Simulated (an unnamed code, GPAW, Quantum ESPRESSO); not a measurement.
# The valence band of PbTe as photoemission sees it, part 3 of 6

Wanted: projected DOS of PbTe, weighted into photoemission and X-ray emission spectra, at several levels of theory.

What experiments report for this system:
- Band energy, valence band offset between L band edge and Sigma band edge (L higher): 200 meV (scanning tunneling spectroscopy; pristine Bridgman single crystal, cleaved (001) surface; 4.5 K; Sigma band edge assigned from a kink in dI/dV at the surface). “Experimental verification of band convergence in Sr and Na codoped PbTe”, 2023, arxiv:2304.02844.

unnamed code, Quantum ESPRESSO 7.5 and GPAW 26.7.0; DFT, PBEsol, plane-wave PAW, default files, scalar-relativistic (the session's first sound run).

So far, gap on the path (eV): step 2 (the base run, PBEsol) 0.665; step 3 (with spin–orbit coupling, PBEsol spin-orbit) 0.134.

## (4) Quantum ESPRESSO: self-consistent run

This step: DFT, PBEsol, plane waves, ultrasoft GBRV pseudopotentials, scalar-relativistic (Quantum ESPRESSO 7.5).

The main run's cell is run in Quantum ESPRESSO, with other potentials, to see which digits hang on the program.

The input, scf.in:

```
&control
  calculation = 'scf'
  prefix = 'pes'
  outdir = './tmp'
  pseudo_dir = './pp'
  tprnfor = .true.
  tstress = .true.
/
&system
  ibrav = 0
  nat = 2
  ntyp = 2
  ecutwfc = 40.0
  ecutrho = 200.0
  occupations = 'smearing'
  nbnd = 18
  smearing = 'fd'
  degauss = 0.00147
/
&electrons
  conv_thr = 2e-09
  mixing_beta = 0.5
  electron_maxstep = 120
/
ATOMIC_SPECIES
Pb 207.2000 pb_pbesol_v1.uspp.F.UPF
Te 127.6000 te_pbesol_v1.uspp.F.UPF
CELL_PARAMETERS angstrom
 0.000000000 3.231000000 3.231000000
 3.231000000 0.000000000 3.231000000
 3.231000000 3.231000000 0.000000000
ATOMIC_POSITIONS crystal
Pb 0.000000000 0.000000000 0.000000000
Te 0.500000000 0.500000000 0.500000000
K_POINTS automatic
8 8 8 0 0 0
```

On the command line:

```sh
$ OMP_NUM_THREADS=1 mpirun -n 2 pw.x -nk 2 -in scf.in > scf.out
```

Output:

```text
Program PWSCF v.7.5 starts

     This program is part of the open-source Quantum ESPRESSO suite
     for quantum simulation of materials; please cite
         "P. Giannozzi et al., J. Phys.:Condens. Matter 21 395502 (2009);
         "P. Giannozzi et al., J. Phys.:Condens. Matter 29 465901 (2017);
         "P. Giannozzi et al., J. Chem. Phys. 152 154105 (2020);
          URL
     in publications or presentations arising from this work. More details at

     Parallel version (MPI & OpenMP), running on       2 processor cores
     Number of MPI processes:                 2
     Threads/MPI process:                     1

     MPI processes distributed on     1 nodes
     25363 MiB available memory on the printing compute node when the environment starts

     Current dimensions of program PWSCF are:
     Max number of different atomic species (ntypx) = 10
     Max number of k-points (npk) =  40000
     Max angular momentum in pseudopotentials (lmaxx) =  4
     Message from routine setup:
     using ibrav=0 with symmetry is DISCOURAGED, use correct ibrav instead

     K-points division:     npool     =       2
     Subspace diagonalization in iterative solution of the eigenvalue problem:
     a serial algorithm will be used

     G-vector sticks info
     --------------------
     sticks:   dense  smooth     PW     G-vecs:    dense   smooth      PW
     Sum        1039     823    253                21883    15593    2685

     Using Slab Decomposition

     bravais-lattice index     =            0
     lattice parameter (alat)  =       8.6348  a.u.
     unit-cell volume          =     455.2369 (a.u.)^3
     number of atoms/cell      =            2
     number of atomic types    =            2
     number of electrons       =        20.00
     number of Kohn-Sham states=           18
     kinetic-energy cutoff     =      40.0000  Ry
     charge density cutoff     =     200.0000  Ry
     scf convergence threshold =      2.0E-09
     mixing beta               =       0.5000
     number of iterations used =            8  plain     mixing
     Exchange-correlation= SLA  PW   PSX  PSC
                           (   1   4  10   8   0   0   0)

     celldm(1)=   8.634771  celldm(2)=   0.000000  celldm(3)=   0.000000
     celldm(4)=   0.000000  celldm(5)=   0.000000  celldm(6)=   0.000000

     crystal axes: (cart. coord. in units of alat)
               a(1) = (   0.000000   0.707107   0.707107 )
               a(2) = (   0.707107   0.000000   0.707107 )
               a(3) = (   0.707107   0.707107   0.000000 )

     reciprocal axes: (cart. coord. in units 2 pi/alat)
               b(1) = ( -0.707107  0.707107  0.707107 )
               b(2) = (  0.707107 -0.707107  0.707107 )
               b(3) = (  0.707107  0.707107 -0.707107 )

     PseudoPot. # 1 for Pb read from file:
     ./pp/pb_pbesol_v1.uspp.F.UPF
     Pseudo is Ultrasoft + core correction, Zval = 14.0
     Generated by new atomic code, or converted to UPF format
     Using radial grid of  899 points,  6 beta functions with:
                l(1) =   0
                l(2) =   0
                l(3) =   1
                l(4) =   1
                l(5) =   2
                l(6) =   2
     Q(r) pseudized with  6 coefficients,  rinner =    1.000   1.000   1.000
                                                       1.000   1.000

     PseudoPot. # 2 for Te read from file:
     ./pp/te_pbesol_v1.uspp.F.UPF
     Pseudo is Ultrasoft + core correction, Zval =  6.0
     Generated by new atomic code, or converted to UPF format
     Using radial grid of  891 points,  5 beta functions with:
                l(1) =   0
                l(2) =   0
                l(3) =   1
                l(4) =   1
                l(5) =   2
     Q(r) pseudized with  6 coefficients,  rinner =    1.800   1.800   1.800
                                                       1.800   1.800

     atomic species   valence    mass     pseudopotential
     Pb               14.00   207.20000     Pb( 1.00)
     Te                6.00   127.60000     Te( 1.00)

     48 Sym. Ops., with inversion, found

   Cartesian axes

     site n.     atom                  positions (alat units)
         1        Pb     tau(   1) = (   0.0000000   0.0000000   0.0000000  )
         2        Te     tau(   2) = (   0.7071068   0.7071068   0.7071068  )

     number of k points=    29  Fermi-Dirac smearing, width (Ry)=  0.0015
                       cart. coord. in units 2pi/alat
        k(    1) = (   0.0000000   0.0000000   0.0000000), wk =   0.0039062
        k(    2) = (   0.0883883   0.0883883  -0.0883883), wk =   0.0312500
        k(    3) = (   0.1767767   0.1767767  -0.1767767), wk =   0.0312500
        k(    4) = (   0.2651650   0.2651650  -0.2651650), wk =   0.0312500
        k(    5) = (  -0.3535534  -0.3535534   0.3535534), wk =   0.0156250
        k(    6) = (   0.1767767   0.0000000   0.0000000), wk =   0.0234375
        k(    7) = (   0.2651650   0.0883883  -0.0883883), wk =   0.0937500
        k(    8) = (   0.3535534   0.1767767  -0.1767767), wk =   0.0937500
        k(    9) = (  -0.2651650  -0.4419417   0.4419417), wk =   0.0937500
        k(   10) = (  -0.1767767  -0.3535534   0.3535534), wk =   0.0937500
        k(   11) = (  -0.0883883  -0.2651650   0.2651650), wk =   0.0937500
        k(   12) = (   0.0000000  -0.1767767   0.1767767), wk =   0.0468750
        k(   13) = (   0.3535534   0.0000000   0.0000000), wk =   0.0234375
        k(   14) = (   0.4419417   0.0883883  -0.0883883), wk =   0.0937500
        k(   15) = (  -0.1767767  -0.5303301   0.5303301), wk =   0.0937500
        k(   16) = (  -0.0883883  -0.4419417   0.4419417), wk =   0.0937500
[...]
k(   22) = (   0.3535534   0.1767767   0.0000000), wk =   0.0937500
        k(   23) = (  -0.2651650  -0.4419417   0.6187184), wk =   0.1875000
        k(   24) = (  -0.1767767  -0.3535534   0.5303301), wk =   0.0937500
        k(   25) = (  -0.1767767  -0.5303301   0.7071068), wk =   0.0937500
        k(   26) = (  -0.0883883  -0.4419417   0.6187184), wk =   0.1875000
        k(   27) = (   0.0000000  -0.3535534   0.5303301), wk =   0.0937500
        k(   28) = (  -0.7071068   0.1767767  -0.0000000), wk =   0.0468750
        k(   29) = (  -0.7071068   0.3535534   0.0000000), wk =   0.0234375

     Dense  grid:    21883 G-vectors     FFT dimensions: (  40,  40,  40)

     Smooth grid:    15593 G-vectors     FFT dimensions: (  36,  36,  36)

     Check: negative core charge=   -0.000004

[...]
ethr =  1.69E-06,  avg # of iterations =  8.7

     negative rho (up, down):  1.682E-02 0.000E+00

     total energy              =    -190.37819008 Ry
     estimated scf accuracy    <       0.00000307 Ry

     iteration #  5     ecut=    40.00 Ry     beta= 0.50
     Davidson diagonalization with overlap
     c_bands:  1 eigenvalues not converged
     c_bands:  1 eigenvalues not converged
     c_bands:  1 eigenvalues not converged
     c_bands:  2 eigenvalues not converged
     c_bands:  3 eigenvalues not converged
     c_bands:  2 eigenvalues not converged
     c_bands:  1 eigenvalues not converged
     ethr =  1.54E-08,  avg # of iterations = 12.9

     negative rho (up, down):  1.689E-02 0.000E+00

     total energy              =    -190.37821359 Ry
     estimated scf accuracy    <       0.00000082 Ry

     iteration #  6     ecut=    40.00 Ry     beta= 0.50
     Davidson diagonalization with overlap
     c_bands:  1 eigenvalues not converged
     ethr =  4.12E-09,  avg # of iterations =  4.6

     negative rho (up, down):  1.691E-02 0.000E+00

     total energy              =    -190.37821369 Ry
     estimated scf accuracy    <       0.00000003 Ry

     iteration #  7     ecut=    40.00 Ry     beta= 0.50
     Davidson diagonalization with overlap
     ethr =  1.30E-10,  avg # of iterations =  4.6

     negative rho (up, down):  1.691E-02 0.000E+00

     End of self-consistent calculation

          k = 0.0000 0.0000 0.0000 (  1917 PWs)   bands (ev):

    -9.3491  -9.3491  -9.3385  -9.3385  -9.3385  -4.7374   1.6734   5.9732
     5.9732   5.9732  11.4404  11.4404  11.4404  13.0199  13.0199  13.0199
    14.7301  14.7400

          k = 0.0884 0.0884-0.0884 (  1946 PWs)   bands (ev):

    -9.3507  -9.3507  -9.3380  -9.3362  -9.3362  -4.6034   1.2423   6.0110
     6.0110   6.2063  10.6100  10.8000  10.8000  12.8990  13.3303  13.3303
    15.3999  15.7562

          k = 0.1768 0.1768-0.1768 (  1949 PWs)   bands (ev):

    -9.3555  -9.3555  -9.3371  -9.3299  -9.3299  -4.2180   0.2706   6.1312
     6.1312   6.6383   9.3906   9.7268   9.7268  13.2345  14.1631  14.1631
    15.4519  17.5471

          k = 0.2652 0.2652-0.2652 (  1943 PWs)   bands (ev):

    -9.3606  -9.3606  -9.3362  -9.3232  -9.3232  -3.6636  -0.7614   6.3167
     6.3167   7.0364   8.4287   8.8612   8.8612  14.3413  15.4302  15.4302
    15.4565  17.9686

          k =-0.3536-0.3536 0.3536 (  1946 PWs)   bands (ev):

    -9.3628  -9.3628  -9.3359  -9.3204  -9.3204  -3.3035  -1.2985   6.4294
     6.4294   7.3082   7.9478   8.5087   8.5087  15.4571  15.7084  16.5119
    16.5704  16.5704

          k = 0.1768 0.0000 0.0000 (  1957 PWs)   bands (ev):

    -9.3550  -9.3474  -9.3400  -9.3348  -9.3348  -4.5589   1.1795   5.7085
     5.7085   6.7753   9.5191  11.4503  11.4503  12.2020  13.8776  13.8776
    15.0733  15.4451

          k = 0.2652 0.0884-0.0884 (  1948 PWs)   bands (ev):

    -9.3618  -9.3487  -9.3399  -9.3305  -9.3289  -4.2580   0.5217   5.5598
     5.6303   6.8973   8.8913  10.8459  10.9842  12.1887  14.5281  14.7559
    15.4411  16.2895

          k = 0.3536 0.1768-0.1768 (  1952 PWs)   bands (ev):

    -9.3676  -9.3538  -9.3373  -9.3262  -9.3222  -3.7564  -0.4092   5.6255
     5.7150   6.3538   9.0758  10.0117  10.0819  12.8848  15.4535  15.5678
    15.9777  17.6592

          k =-0.2652-0.4419 0.4419 (  1947 PWs)   bands (ev):

[...]
16.6874  17.0329

          k =-0.1768-0.3536 0.3536 (  1949 PWs)   bands (ev):

[...]
16.2420  17.5611

          k =-0.0884-0.2652 0.2652 (  1945 PWs)   bands (ev):

[...]
15.9773  16.6944

          k = 0.0000-0.1768 0.1768 (  1943 PWs)   bands (ev):

[...]
15.3596  15.5619

          k = 0.3536 0.0000 0.0000 (  1964 PWs)   bands (ev):

[...]
15.7936  15.7936

          k = 0.4419 0.0884-0.0884 (  1951 PWs)   bands (ev):

[...]
16.7778  17.0989

          k =-0.1768-0.5303 0.5303 (  1941 PWs)   bands (ev):

[...]
k =-0.0884-0.4419 0.4419 (  1946 PWs)   bands (ev):

[...]
k = 0.0000-0.3536 0.3536 (  1947 PWs)   bands (ev):

[...]
k = 0.5303-0.0000 0.0000 (  1964 PWs)   bands (ev):

[...]
k =-0.0884-0.6187 0.6187 (  1957 PWs)   bands (ev):

[...]
k = 0.0000-0.5303 0.5303 (  1926 PWs)   bands (ev):

[...]
k =-0.7071 0.0000 0.0000 (  1964 PWs)   bands (ev):

[...]
k = 0.3536 0.1768 0.0000 (  1944 PWs)   bands (ev):

[...]
15.9843  16.3544

          k =-0.2652-0.4419 0.6187 (  1945 PWs)   bands (ev):

[...]
16.2849  17.4408

          k =-0.1768-0.3536 0.5303 (  1954 PWs)   bands (ev):

[...]
17.1765  17.5528

          k =-0.1768-0.5303 0.7071 (  1944 PWs)   bands (ev):

[...]
17.1660  17.5705

          k =-0.0884-0.4419 0.6187 (  1937 PWs)   bands (ev):

    -9.3917  -9.3490  -9.3367  -9.3236  -9.3140  -2.9884  -0.7238   3.5051
     4.1376   6.3107   9.5567  11.7557  12.6612  13.1232  15.0783  15.4541
    17.8299  18.2655

          k = 0.0000-0.3536 0.5303 (  1930 PWs)   bands (ev):

    -9.3843  -9.3527  -9.3304  -9.3289  -9.3162  -3.0486  -0.8317   3.6883
     4.4374   6.8547   8.7955  11.4067  12.3456  14.1053  14.2304  15.4528
    16.8115  17.5654

          k =-0.7071 0.1768-0.0000 (  1950 PWs)   bands (ev):

    -9.4033  -9.3435  -9.3427  -9.3175  -9.3119  -2.9801  -0.3847   2.9745
     4.1617   5.4487  10.9656  11.1089  13.1231  13.5470  15.4490  16.2459
    17.9692  19.0345

          k =-0.7071 0.3536 0.0000 (  1912 PWs)   bands (ev):

    -9.3932  -9.3496  -9.3307  -9.3307  -9.3118  -2.8949  -0.7066   3.5003
     3.5003   6.9550   8.9325  12.4549  12.4549  14.1883  14.1883  15.4516
    18.5055  18.5072

     the Fermi energy is     7.6284 ev

!    total energy              =    -190.37821371 Ry
     estimated scf accuracy    <          1.7E-09 Ry
     smearing contrib. (-TS)   =      -0.00000000 Ry
     internal energy E=F+TS    =    -190.37821371 Ry

     The total energy is F=E-TS. E is the sum of the following terms:
     one-electron contribution =     -46.00103331 Ry
     hartree contribution      =      35.11196676 Ry
     xc contribution           =     -77.39093703 Ry
     ewald contribution        =    -102.09821013 Ry

     convergence has been achieved in   7 iterations

     negative rho (up, down):  1.691E-02 0.000E+00

     Forces acting on atoms (cartesian axes, Ry/au):

     atom    1 type  1   force =    -0.00000000   -0.00000000    0.00000000
     atom    2 type  2   force =     0.00000000    0.00000000   -0.00000000

     Total force =     0.000000     Total SCF correction =     0.000000

     Computing stress (Cartesian axis) and pressure

     negative rho (up, down):  1.691E-02 0.000E+00
          total   stress  (Ry/bohr**3)                   (kbar)     P=       -5.42
  -0.00003682  -0.00000000  -0.00000000           -5.42       -0.00       -0.00
  -0.00000000  -0.00003682  -0.00000000           -0.00       -5.42       -0.00
  -0.00000000  -0.00000000  -0.00003682           -0.00       -0.00       -5.42

     XML data file, charge density, pseudopotentials, collected wavefunctions

     Called by init_run:

     Called by electrons:

     Called by c_bands:

     Called by *egterg:

     Called by h_psi:

     General routines

     Parallel routines

=------------------------------------------------------------------------------=
   JOB DONE.
=------------------------------------------------------------------------------=
```

Hardware: 2 MPI ranks of Arm Neoverse V2, shared host.

This step gave:

| Item | Value |
| --- | --- |
| free energy | -2590.2276 eV |
| Fermi energy | 7.628 eV |
| pressure | -0.542 GPa |
| gap on the k-mesh | 0.6396 eV |

At this level the gap is 0.64 eV on the k-mesh of the self-consistent run, which can miss the band edges.

(Part 3 of 6 ends here.)

[Logs are printed without paths, hosts, clocks, repeated set-up lines and the standing remarks that a program may print on its own settings, such as how far it seeks lower states.]

[Hosts, paths, dates, database ids (printed as entryN), source tags and the programs' standing remarks are cut or masked in the printed files.]

[Maps of the electrostatic potential energy from the unnamed code leave out the sawtooth potential of an applied field or a dipole correction, so their vacuum need not be flat; work functions include it.]

[Peak lists hold at most the 14 tallest peaks of each spectrum; further lines can be left out.]
